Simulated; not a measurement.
# LiMnO2: which magnetic order is lowest, part 2 of 2

Aim: find out whether LiMnO2 carries moments, and which collinear order costs least.

Plane-wave spin-polarised DFT; first run at PBEsol; each input names its own settings.

So far, largest site moment (μB): step 2 (start 1: ferro ++) 3.00; step 3 (order 2, typed as antiferro +−) 3.00; step 4 (start 3: antiferro q=(1/2,0,1/2) +−+−) 3.02.

In doubt: warnings of the run leave room for a lower electronic state (step 6), so energies may not be the lowest and differences between runs may mislead.

### 5. Order 4, typed as antiferro q=(1/2,1/2,0) +−+−

Level of this step: PBEsol; plane-wave spin-polarised DFT, collinear, default PAW files, self-consistent single point.

A self-consistent run from these starting moments shows which magnetic state they lead to.

This order needs a doubled cell of 16 atoms.

This run holds the same structure in another cell (b 5.046 → 6.222 Å, c 6.103 → 5.066 Å, α 85.1 → 86.7°, β 56.0 → 86.7°, γ 83.6 → 53.7°).

Input file input.yaml:

```yaml
crystal:
  lattice:
    - [6.2454223306, 0.0, 0.0]
    - [3.6835029289, 5.0149315831, 0.0]
    - [0.2940161277, 0.1408927331, 5.0551747747]
  atoms:
    - { symbol: Li, position: [0.16229191, 0.16280374, 0.58390454] }
    - { symbol: Li, position: [0.66229191, 0.16280374, 0.58390454] }
    - { symbol: Li, position: [0.16227793, 0.66280986, 0.58390622] }
    - { symbol: Li, position: [0.66227793, 0.66280986, 0.58390622] }
    - { symbol: Mn, position: [0.008501525, 0.50738643, 0.0240855], spin: 4.5 }
    - { symbol: Mn, position: [0.508501525, 0.50738643, 0.0240855], spin: -4.5 }
    - { symbol: Mn, position: [0.008499595, 0.00739396, 0.02409035], spin: 4.5 }
    - { symbol: Mn, position: [0.508499595, 0.00739396, 0.02409035], spin: -4.5 }
    - { symbol: O, position: [0.317748575, 0.31658539, 0.78349191] }
    - { symbol: O, position: [0.817748575, 0.31658539, 0.78349191] }
    - { symbol: O, position: [0.81774319, 0.81658997, 0.78349125] }
    - { symbol: O, position: [0.31774319, 0.81658997, 0.78349125] }
    - { symbol: O, position: [0.178166685, 0.17986435, 0.21712689] }
    - { symbol: O, position: [0.678166685, 0.17986435, 0.21712689] }
    - { symbol: O, position: [0.67817409, 0.67986429, 0.21710535] }
    - { symbol: O, position: [0.17817409, 0.67986429, 0.21710535] }
magnetization:
  spin_polarized: true
kpoints:
  mp_grid: { grid: [6, 6, 6] }
hamiltonian:
  xc: pbesol
scf:
  occupations: { method: fermi_dirac, width: 0.02 }
checkpoint:
  write: ground.run
  compress: false
  write_wavefunctions: false
  write_every: 100000
```

On the command line:

```bash
> dft run input.yaml --threads 4 --pin off --max-ram 8192MiB --backend cpu --events-out ev --progress --plain --runs-dir out
```

Numbers of over 12 decimals in the logs are rounded to 6 here.

The log of the run:

```text
[...]
Free energy (F): -20782.913536 eV
[...]
Internal energy: -20782.913536 eV  (E = F + TS)
E sigma→0 (E₀):  -20782.913536 eV
Fermi energy:    9.177831 eV
[...]
[key lines of the parts left out:]
SCF converged after 12 iterations
Magnetization: 0.0000 μB (60.0000 up, 60.0000 down)
```

It took 89 s on 4 threads of Arm Neoverse V2, shared host; peak memory 2.2 GiB; 5.9 min of CPU time.

The run ends antiferromagnetic, with moments up to 3.01 μB, 0.949 meV an atom above the first run in free energy.

### 6. Start 5: antiferro q=(0,1/2,1/2) +−+−

This order needs a doubled cell of 16 atoms.

This run holds the same structure in another cell (a 6.245 → 3.123 Å, b 6.222 → 10.092 Å, c 5.066 → 7.271 Å, α 86.7 → 44.1°, β 86.7 → 83.2°, γ 53.7 → 83.6°).

Input file input.yaml:

```yaml
crystal:
  lattice:
    - [3.1227111653, 0.0, 0.0]
    - [1.1215835272, 10.0298631662, 0.0]
    - [0.8548078913, 5.1558243162, 5.0551747747]
  atoms:
    - { symbol: Li, position: [0.48738756, 0.7894496, 0.58390454] }
    - { symbol: Li, position: [0.48738756, 0.2894496, 0.58390454] }
    - { symbol: Li, position: [0.98736572, 0.03945182, 0.58390622] }
    - { symbol: Li, position: [0.98736572, 0.53945182, 0.58390622] }
    - { symbol: Mn, position: [0.52438948, 0.241650465, 0.0240855], spin: 4.5 }
    - { symbol: Mn, position: [0.52438948, 0.741650465, 0.0240855], spin: -4.5 }
    - { symbol: Mn, position: [0.02439315, 0.991651805, 0.02409035], spin: 4.5 }
    - { symbol: Mn, position: [0.02439315, 0.491651805, 0.02409035], spin: -4.5 }
    - { symbol: O, position: [0.95208254, 0.76654674, 0.78349191] }
    - { symbol: O, position: [0.95208254, 0.26654674, 0.78349191] }
    - { symbol: O, position: [0.45207635, 0.01654936, 0.78349125] }
    - { symbol: O, position: [0.45207635, 0.51654936, 0.78349125] }
    - { symbol: O, position: [0.53619772, 0.98136873, 0.21712689] }
    - { symbol: O, position: [0.53619772, 0.48136873, 0.21712689] }
    - { symbol: O, position: [0.03621247, 0.23137947, 0.21710535] }
    - { symbol: O, position: [0.03621247, 0.73137947, 0.21710535] }
magnetization:
  spin_polarized: true
kpoints:
  mp_grid: { grid: [10, 3, 6] }
hamiltonian:
  xc: pbesol
scf:
  occupations: { method: fermi_dirac, width: 0.02 }
checkpoint:
  write: ground.run
  compress: false
  write_wavefunctions: false
  write_every: 100000
```

The log of the run:

```text
[...]
Crystal: 16 atoms, lattice volume = 158.330 Å³
Basis set: ecut = 420 eV, 3081 PW (Γ)
Bands: 85, of which v1, the nominal top of the filled ones, is band 60 counted from 1 (59 counted from 0)
Symmetry: 1 space group operations
[...]
k-points: 92 of 180 (time reversal used)
[...]
Starting moments: Σ|m| = 18 μB on 4 of 16 sites
[...]
Free energy (F): -20782.666140 eV
[...]
Internal energy: -20782.666140 eV  (E = F + TS)
E sigma→0 (E₀):  -20782.666140 eV
Fermi energy:    9.262097 eV
[...]
[key lines of the parts left out:]
SCF converged after 14 iterations
Magnetization: 0.0000 μB (60.0000 up, 60.0000 down)
```

It took 50 s on 4 threads; peak memory 1.6 GiB.

The run ends antiferromagnetic, with moments up to 3.06 μB, 16.4 meV an atom above the first run in free energy.

### 7. The states side by side

Lowest of the starts tried; no proof of the ground state; «order kept» is no where a typed moment turned over or fell under 0.15 μB. Ranking, by row:

```
                 typed order        final state  order kept  energy over the lowest (meV an atom)  energy (meV a magnetic atom)  largest moment (μB)  net moment (μB a cell)  atoms
                antiferro +-  antiferromagnetic         yes                                     0                             0                3.003                       0      8
                    ferro ++  antiferromagnetic          no                                     0                             0                3.003                       0      8
antiferro q=(1/2,1/2,0) +-+-  antiferromagnetic         yes                                 0.949                         3.795                3.005                       0     16
antiferro q=(1/2,0,1/2) +-+-  antiferromagnetic         yes                                 8.037                         32.15                3.022                       0     16
antiferro q=(0,1/2,1/2) +-+-  antiferromagnetic         yes                                 16.41                         65.64                3.055                       0     16
```

### 8. Against a Heisenberg model

Couplings from a run on the lowest state (constrained moments), the nearest shells, then any above a tenth of the largest J:

```
 pair  distance (Å)  mean J (meV)  range within the shell (meV)
Mn–Mn          2.82         -22.4                             0
Mn–Mn          3.11         -8.63                             0
Mn–Mn          3.12         -7.42                             0
Mn–Mn          5.05         0.113                             0
Mn–Mn          5.07        0.0686                          0.21
Mn–Mn          5.56        -0.292                             0
Mn–Mn          5.63        0.0356                             0
Mn–Mn          5.79      -0.00893                         0.014
```

With E = −Σ J e·e over ordered pairs, summed pair by pair out to 11.87 Å, the orders cost (meV a magnetic atom):

```
                 typed order  self-consistent  from the couplings
                antiferro +-              0.0                 0.0
antiferro q=(1/2,1/2,0) +-+-              3.8                 4.6
antiferro q=(1/2,0,1/2) +-+-             32.1                33.0
antiferro q=(0,1/2,1/2) +-+-             65.6                63.1
```

### 9. Outcome

```yaml
lowest_state_found: antiferromagnetic (typed antiferro +−)
largest_site_moment_in_that_state: 3.00 μB
net_moment_a_cell_in_that_state: 0 μB
next_state: antiferromagnetic, 3.79 meV a magnetic atom higher
```

**Reading.** Of the runs that finished, the antiferromagnetic state from the start «antiferro +−» lies lowest, with moments up to 3.00 μB, 3.8 meV a magnetic atom below the next, another antiferromagnetic state. 1 of 5 starts lost or turned typed moments, so their energies belong to the state reached, not the one typed. The moments on Mn change by no more than 2 % between the orders, so they keep their size. The couplings rank the orders as the self-consistent runs do; the largest miss is 2.59 meV, on an order at 65.6 meV.

To bear in mind: The k meshes of the cells are not all equivalent, which blurs small differences. Only 4 distinct end states were reached, which is no proof of the ground state: further patterns and wavevectors are not in the ranking. The cell is a computed entry of a database, at its computed volume; whether it is the phase that this substance takes at low temperature was not checked, so the results belong to this structure alone.

[Logs and program files are shortened in this print: banners, set-up blocks, solver, clock and traceback lines can be left out without a mark of their own.]

[Logs are printed without paths, hosts, clocks, repeated set-up lines and the standing remarks that a program may print on its own settings, such as how far it seeks lower states.]

[Hosts, paths, dates, database ids (printed as entryN), source tags and the programs' standing remarks are cut or masked in the printed files.]

[Where a cell is said to come from a database of computed structures, the database is the Materials Project.]
